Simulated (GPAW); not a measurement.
## Optical response of VRu

Aim: the dielectric function of VRu, and the optical constants that follow from it.

Method: DFT, PBE, plane-wave PAW (GPAW data sets), scalar-relativistic, RPA, optical limit, in GPAW 26.7.0.

## (1) Starting point

Symmetry: P4/mmm, No. 123, tetragonal system. The conventional cell has a = 2.944 Å, b = 2.944 Å, c = 3.126 Å, α = 90.00°, β = 90.00°, γ = 90.00°. Nearest to Ru lie 8 V at 2.60 Å. Nearest to V lie 8 Ru at 2.60 Å. Farther neighbours are not listed.

## (2) Ground state

The self-consistent density comes first; it also tells whether there is a gap, which decides the occupations and the need for a Drude term.

This step: DFT, PBE, plane-wave PAW (GPAW data sets), scalar-relativistic, ground state (GPAW 26.7.0).

Contents of gs.py:

```python
from ase import Atoms
from ase.dft.bandgap import bandgap
from gpaw import GPAW, PW, FermiDirac

atoms = Atoms(['Ru', 'V'],
              cell=[[2.944000000000, 0.000000000000, 0.000000000000],
                    [0.000000000000, 2.944000000000, 0.000000000000],
                    [0.000000000000, 0.000000000000, 3.126000000000]],
              scaled_positions=[[0.000000000000, 0.000000000000, 0.000000000000],
                                [0.500000000000, 0.500000000000, 0.500000000000]],
              pbc=[True, True, True])
atoms.set_initial_magnetic_moments([1.0, 2.0])
atoms.calc = GPAW(mode=PW(450), xc='PBE', kpts={'size': (8, 8, 7), 'gamma': True},
                  occupations=FermiDirac(0.05), maxiter=150, txt='gs.txt')
print('energy (eV)', atoms.get_potential_energy())
print('Fermi level (eV)', atoms.calc.get_fermi_level())
print('valence electrons', atoms.calc.get_number_of_electrons())
print('gap (eV)', bandgap(atoms.calc, output=None)[0])
print('direct gap (eV)', bandgap(atoms.calc, direct=True, output=None)[0])
print('moments', atoms.get_magnetic_moments().round(3).tolist())
atoms.calc.write('gs.gpw')
```

On the command line:

```console
OMP_NUM_THREADS=1 python gs.py
```

Numbers of over 12 decimals in the logs are rounded to 6 here.

Output:

```text
__  _  _
 | _ |_)|_||  |
 |__||  | ||/\| - 26.7.0

Versions:
  Python: 3.12.14
  ASE:    3.29.0
  Numpy:  2.5.5
  Scipy:  1.18.1
  Libxc:  7.0.0

Input parameters:
  mode=PW(ecut=450.000000),
  kpts=MonkhorstPack(size=(8, 8, 7), gamma=True),
  maxiter=150,
  occupations=Occupations(name='fermi-dirac', width=0.05, fixmagmom=False),
  xc=XC(name='PBE')

Diagonalizing LCAO Hamiltonian
Converting LCAO to pw mode
   .------.
  /|      |
 * |      |
 | |  V   |
 | .------.
 |/      /
 Ru-----*

Atoms  # Å, Bohr magnetons
|   | symbol |        x |        y |        z |    initial magnetic moments |
| 0 |     Ru | 0.000000 | 0.000000 | 0.000000 | ( 0.0000,  0.0000,  1.0000) |
| 1 |      V | 1.472000 | 1.472000 | 1.563000 | ( 0.0000,  0.0000,  2.0000) |

Unit cell  # Å
| periodic |        x |        y |        z |  lengths |    angles |
|      yes | 2.944000 | 0.000000 | 0.000000 | 2.944000 | 90.000000 |
|      yes | 0.000000 | 2.944000 | 0.000000 | 2.944000 | 90.000000 |
|      yes | 0.000000 | 0.000000 | 3.126000 | 3.126000 | 90.000000 |

Number of symmetries: 16
Symmetry operations  # r_c * U_cc + t_c -> r_c
|    | kind |            matrix            |
|  0 |  E   |  1, 0, 0,  0, 1, 0,  0, 0, 1 |
|  1 |  σ   |  1, 0, 0,  0, 1, 0,  0, 0,-1 |
|  2 |  σ   |  1, 0, 0,  0,-1, 0,  0, 0, 1 |
|  3 |  C2  |  1, 0, 0,  0,-1, 0,  0, 0,-1 |
|  4 |  σ   |  0, 1, 0,  1, 0, 0,  0, 0, 1 |
|  5 |  C2  |  0, 1, 0,  1, 0, 0,  0, 0,-1 |
|  6 |  C4  |  0, 1, 0, -1, 0, 0,  0, 0, 1 |
|  7 |  S4  |  0, 1, 0, -1, 0, 0,  0, 0,-1 |
|  8 |  C4  |  0,-1, 0,  1, 0, 0,  0, 0, 1 |
|  9 |  S4  |  0,-1, 0,  1, 0, 0,  0, 0,-1 |
| 10 |  σ   |  0,-1, 0, -1, 0, 0,  0, 0, 1 |
| 11 |  C2  |  0,-1, 0, -1, 0, 0,  0, 0,-1 |
| 12 |  σ   | -1, 0, 0,  0, 1, 0,  0, 0, 1 |
| 13 |  C2  | -1, 0, 0,  0, 1, 0,  0, 0,-1 |
| 14 |  C2  | -1, 0, 0,  0,-1, 0,  0, 0, 1 |
| 15 |  i   | -1, 0, 0,  0,-1, 0,  0, 0,-1 |

BZ-sampling:
  Number of BZ points: 448
  Number of IBZ points: 60

  Monkhorst-Pack size: [8, 8, 7]
  Monkhorst-Pack shift: [0.0625, 0.0625, 0.0]

K-points  # in reciprocal-cell coordinates
|     |                                coordinates |     weight |
|   0 | (  0.00000000,   0.00000000,   0.00000000) | 0.00223214 |
|   1 | (  0.00000000,   0.00000000,   0.14285714) | 0.00446429 |
|   2 | (  0.00000000,   0.00000000,   0.28571429) | 0.00446429 |
|   3 | (  0.00000000,   0.00000000,   0.42857143) | 0.00446429 |
|   4 | (  0.12500000,   0.00000000,   0.00000000) | 0.00892857 |
|   5 | (  0.12500000,   0.00000000,   0.14285714) | 0.01785714 |
|   6 | (  0.12500000,   0.00000000,   0.28571429) | 0.01785714 |
|   7 | (  0.12500000,   0.00000000,   0.42857143) | 0.01785714 |
|   8 | (  0.12500000,   0.12500000,   0.00000000) | 0.00892857 |
|   9 | (  0.12500000,   0.12500000,   0.14285714) | 0.01785714 |
| ... |                                            |            |
|  59 | (  0.50000000,   0.50000000,   0.42857143) | 0.00446429 |

Plane wave coefficients: 600
Cutoff: 450.000000 eV

Spin-components: 2 (collinear spins)
Bands:           24
Projectors:      12
Spin-degeneracy: 1
Datatype:        complex128

Parallelization:
  kpt:    1
  domain: 1
  band:   1

Density:
  Valence electrons: 29.0
  Components: 2
  Grid points: [15 15 16]
  Charge: 0.0  # |e|

Potential:
  Grid points: [15 15 16]

species:
  Ru:
    name:    Ruthenium
    id:
    Z:       44.0
    valence: 16
    core:    28
    charge:  0.0  # [|e|]
    compensation charges:
      type: gauss
      rc: 0.39  # [Å]
      lmax: 2
    cutoffs:
      filter: 2.16  # [Å]
      core: 1.30  # [Å]
    projectors
    | kind |    occ | energy [eV] | rcut [Å] |
    |   4s |  2.000 |     -76.316 |    1.281 |
    |   5s |  1.000 |      -4.236 |    1.281 |
    |   4p |  6.000 |     -46.423 |    1.286 |
    |   5p |  0.000 |      -0.913 |    1.286 |
    |   4d |  7.000 |      -5.203 |    1.254 |
    |    d |        |      22.008 |    1.254 |

    Using partial waves for Ru as LCAO basis

  V:
    name:    Vanadium
    id:
    Z:       23.0
    valence: 13
    core:    10
    charge:  0.0  # [|e|]
    compensation charges:
      type: gauss
      rc: 0.37  # [Å]
      lmax: 2
    cutoffs:
      filter: 2.14  # [Å]
      core: 0.96  # [Å]
    projectors
    | kind |    occ | energy [eV] | rcut [Å] |
    |   3s |  2.000 |     -70.222 |    1.254 |
    |   4s |  2.000 |      -4.702 |    1.254 |
    |   3p |  6.000 |     -44.043 |    1.281 |
    |   4p |  0.000 |      -1.444 |    1.281 |
    |   3d |  3.000 |      -5.164 |    1.169 |
    |    d |        |      22.047 |    1.169 |

    Using partial waves for V as LCAO basis

Reference energy: -149065.620545  # eV

eigensolver:
  PPCG
  Converge bands: occupied
  niter=2

density mixing:
  MSR1-Mixer
  Pratt-step length: 0.05
  Maximum mixing coefficient: 0.75
  Old densities: 10
  SVD Regularization: 0.005
  Good broyden scale: 1.0
  Trust region scale: 1.0
  Backstep threshold: 4.0
  History deletion threshold: 6.0
  Fourier metric: weight=20.0, sigma=0.015

occupation numbers:
  Fermi-Dirac:
    width: 0.0500  # eV

poisson solver:
  ecut: 3600.000000  # eV

xc functional:
  name: PBE with 2 nearest neighbor stencil

convergence criteria:
- Maximum [total energy] change in last 3 cyles: 0.0005 eV / valence electron
- Maximum integral of absolute [dens]ity change: 0.0001 electrons / valence electron
- Maximum integral of absolute [eigenst]ate change: 4e-08 eV^2 / valence electron
maximum number of iterations: 150

SCF iterations
|iter     |      energy | eigst |  dens |  magmom |
|iter:   1||  -18.847156 | +0.10 |       |  +2.9981|
|iter:   2||  -18.394039 | -1.83 | -0.87 |  +2.8995|
|iter:   3||  -18.160692 | -2.19 | -0.97 |  +2.4667|
|iter:   4||  -18.252297 | -2.54 | -1.15 |  +1.8126|
|iter:   5||  -18.312789 | -3.30 | -1.40 |  +1.3107|
|iter:   6||  -18.342909 | -3.50 | -1.69 |  +0.6989|
|iter:   7||  -18.345526 | -4.10 | -2.06 |  +0.6386|
|iter:   8||  -18.349293c| -3.77 | -2.29 |  +0.5012|
|iter:   9||  -18.350222c| -4.52 | -2.52 |  +0.4723|
|iter:  10||  -18.350397c| -4.42 | -2.84 |  +0.4143|
|iter:  11||  -18.350422c| -5.50 | -3.34 |  +0.4005|
|iter:  12||  -18.350399c| -5.73 | -3.61 |  +0.3889|
|iter:  13||  -18.350341c| -5.79 | -3.90 |  +0.3792|
|iter:  14||  -18.350337c| -7.27 | -4.34c|  +0.3792|
|iter:  15||  -18.350335c| -7.66c| -4.80c|  +0.3792|

Converged in 15 steps
SCF loop duration: 44.518 s (2.968 s/step)
Energy contributions relative to reference atoms: (reference = -149065.620545)

Energy contributions:
  Kinetic:          -4.200828
  Coulomb:          -0.678728
  Zero:             -0.027227
  External:          0.000000
  Xc:              -13.429714
  Entropy:          -0.027676
  Spinorbit:         0.000000
  ----------------------------
  Free energy:     -18.364173
  Extrapolated:    -18.350335

dipole moment: (-10.292856, -10.292856, -10.929167)  # |e|*Ang

Total magnetic moment: (0.000000, 0.000000, 0.379195)

Local magnetic moments
|        x |        y |        z |
| 0.000000 | 0.000000 | 0.004621 |  # Ru   0
| 0.000000 | 0.000000 | 0.331671 |  # V    1

Fermi level: 12.068
Eigenvalues  # (at kpt = [0.000, 0.000, 0.000])
| band index |      eig [eV] | occ [0-1] |      eig [eV] | occ [0-1] |
|          0 |       -61.074 |     1.000 |       -61.068 |     1.000 |
|        ... |               |           |               |           |
|          6 |       -26.660 |     1.000 |       -26.315 |     1.000 |
|          7 |       -26.660 |     1.000 |       -26.315 |     1.000 |
|          8 |         4.162 |     1.000 |         4.237 |     1.000 |
|          9 |         6.446 |     1.000 |         6.522 |     1.000 |
|         10 |         6.572 |     1.000 |         6.652 |     1.000 |
|         11 |         9.868 |     1.000 |         9.967 |     1.000 |
|         12 |         9.868 |     1.000 |         9.967 |     1.000 |
|         13 |        10.392 |     1.000 |        10.479 |     1.000 |
|         14 |        12.332 |     0.005 |        12.539 |     0.000 |
|         15 |        12.911 |     0.000 |        13.090 |     0.000 |
|         16 |        14.114 |     0.000 |        14.365 |     0.000 |
|         17 |        14.244 |     0.000 |        14.497 |     0.000 |
|         18 |        14.244 |     0.000 |        14.497 |     0.000 |
|         19 |        20.104 |     0.000 |        20.201 |     0.000 |
|         20 |        22.000 |     0.000 |        22.096 |     0.000 |
|         21 |        22.000 |     0.000 |        22.096 |     0.000 |
|        ... |               |           |               |           |
|         23 |        30.169 |     0.000 |        30.305 |     0.000 |

No gap
No difference between direct/indirect transitions

--- standard output ---
energy (eV) -18.350335
Fermi level (eV) 12.067790
valence electrons 29.0
gap (eV) 0.0
direct gap (eV) 0.0
moments [0.005, 0.332]
```

Run time: 48 s. Hardware: 1 thread of Arm Neoverse V1, shared host; peak memory 0.16 GiB.

This step gave:

| Property | Result |
| --- | --- |
| energy | -18.35 eV |
| Fermi energy | 12.07 eV |
| electrons | 29 |
| site moments | 0.005, 0.332 μB |

There are states at the Fermi level within the smearing, so the occupations stay smeared and the carriers get a Drude term.

## (3) Bands for the response

At the fixed density, many empty bands are solved on the mesh of the response, since the spectrum sums over them.

This step: DFT, PBE, plane-wave PAW (GPAW data sets), scalar-relativistic, bands at fixed density (GPAW 26.7.0).

Contents of nscf.py:

```python
from ase.dft.bandgap import bandgap
from gpaw import GPAW, FermiDirac

calc = GPAW('gs.gpw').fixed_density(kpts={'size': (14, 14, 14), 'gamma': True}, nbands=37, convergence={'bands': 31},
                                    occupations=FermiDirac(0.05), txt='nscf.txt')
print('gap (eV)', bandgap(calc, output=None)[0])
print('direct gap (eV)', bandgap(calc, direct=True, output=None)[0])
print('top band over the Fermi level (eV)', min(calc.get_eigenvalues(kpt=k)[30] for k in range(len(calc.get_ibz_k_points()))) - calc.get_fermi_level())
calc.write('full.gpw', mode='all')
```

On the command line:

```console
OMP_NUM_THREADS=1 python nscf.py
```

Output:

```text
Diagonalizing LCAO Hamiltonian
Converting LCAO to pw mode
convergence criteria:
- Maximum integral of absolute [eigenst]ate change: 4e-08 eV^2 / valence electron
maximum number of iterations: 150

SCF iterations
|iter     |      energy | eigst |  dens |  magmom |
|iter:   1||             | +2.61 |       |  +0.3792|
|iter:   2||             | +0.75 |       |  +0.3792|
|iter:   3||             | -0.64 |       |  +0.3792|
|iter:   4||             | -1.83 |       |  +0.3792|
|iter:   5||             | -3.22 |       |  +0.3792|
|iter:   6||             | -4.40 |       |  +0.3792|
|iter:   7||             | -5.35 |       |  +0.3792|
|iter:   8||             | -6.06 |       |  +0.3792|
|iter:   9||             | -7.01 |       |  +0.3792|
|iter:  10||             | -7.83c|       |  +0.3792|
SCF steps: 10
  __  _  _
 | _ |_)|_||  |
 |__||  | ||/\| - 26.7.0

Versions:
  Python: 3.12.14
  ASE:    3.29.0
  Numpy:  2.5.5
  Scipy:  1.18.1
  Libxc:  7.0.0

Input parameters:
  mode=PW(ecut=450.000000),
  convergence={'bands': 31},
  gpts=array([15, 15, 16]),
  kpts=MonkhorstPack(size=(14, 14, 14), gamma=True),
  maxiter=150,
  nbands=37,
  occupations=Occupations(name='fermi-dirac', width=0.05, fixmagmom=False),
  parallel={},
  xc=XC(name='PBE')

--- standard output ---
gap (eV) 0.0
direct gap (eV) 0.0
top band over the Fermi level (eV) 26.045859
```

The job ended after 3.1 min (1 thread; peak memory 0.4 GiB).

(Part 1 of 2 ends here.)

[Machine, clock and banner lines and Python warnings are left out of the logs.]

[Logs are printed without paths, hosts, clocks, repeated set-up lines and the standing remarks that a program may print on its own settings, such as how far it seeks lower states.]

[Hosts, paths, dates, database ids (printed as entryN), source tags and the programs' standing remarks are cut or masked in the printed files.]
